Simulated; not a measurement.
# GaP (F-43m): how ε∞ follows the gap

The empty bands of GaP (F-43m) are shifted up rigidly by Δ, and ε∞ is computed for each shift.

Cell: a, b, c = 3.854, 3.854, 3.854 Å (primitive vectors), 2 atoms.

Method: PBE, independent particles, k-mesh 8×8×8 with interpolation inside its cells, Gaussian parameter 0.1 eV.

Launch of the response step: `dft run input.yaml --threads 4 --pin off --max-ram 8192MiB --backend cpu --events-out ev --progress --plain --runs-dir out`. The series took 20 s in all, on 4 threads of Intel(R) Xeon(R) CPU @ 2.60GHz (Ice Lake), with other jobs on the host.

| Δ (eV) | ε∞ |
| --- | --- |
| 0.00 | ? |
| 0.40 | 10.052 |
| 0.80 | 9.355 |
| 1.20 | 8.764 |
| 1.60 | 8.256 |
| 2.00 | 7.813 |

With one effective transition at E₀ and fixed dipole strength, ε∞ − 1 = A/(E₀ + Δ), so 1/(ε∞ − 1) is linear in Δ.

Working, on the rows shown:

| x = Δ (eV) | y = 1/(ε∞ − 1) |
| --- | --- |
| 0.4 | 0.110473 |
| 0.8 | 0.119689 |
| 1.2 | 0.1288 |
| 1.6 | 0.137817 |
| 2 | 0.146778 |

Means: x̄ = 1.2, ȳ = 0.12871. Σ(x − x̄)(y − ȳ) = 0.0363, Σ(x − x̄)² = 1.6. Slope = 0.0363 / 1.6 = 0.02268; intercept = ȳ − slope · x̄ = 0.10149. Turned back into ε∞, the line misses the rows shown by at most 0.0074.

Q: What does the fit predict for the withheld row, and how well does it do?

A: At x = 0 the line gives y = 0.10149, that is 10.853. The run gave 10.890, so the extrapolation is off by 0.037, 1.2 % of the range in the table.

Refitted with all rows, the slope is 0.02282 and the intercept 0.10129. These give E₀ = intercept/slope = 4.4 eV, far above the least direct gap of 1.83 eV: most of the screening comes from transitions well over the edge. Over the first step ε∞ falls by 19 % per eV. Excitons are left out and so are local fields; PBE gaps are as a rule too small. Spin-orbit coupling is left out.
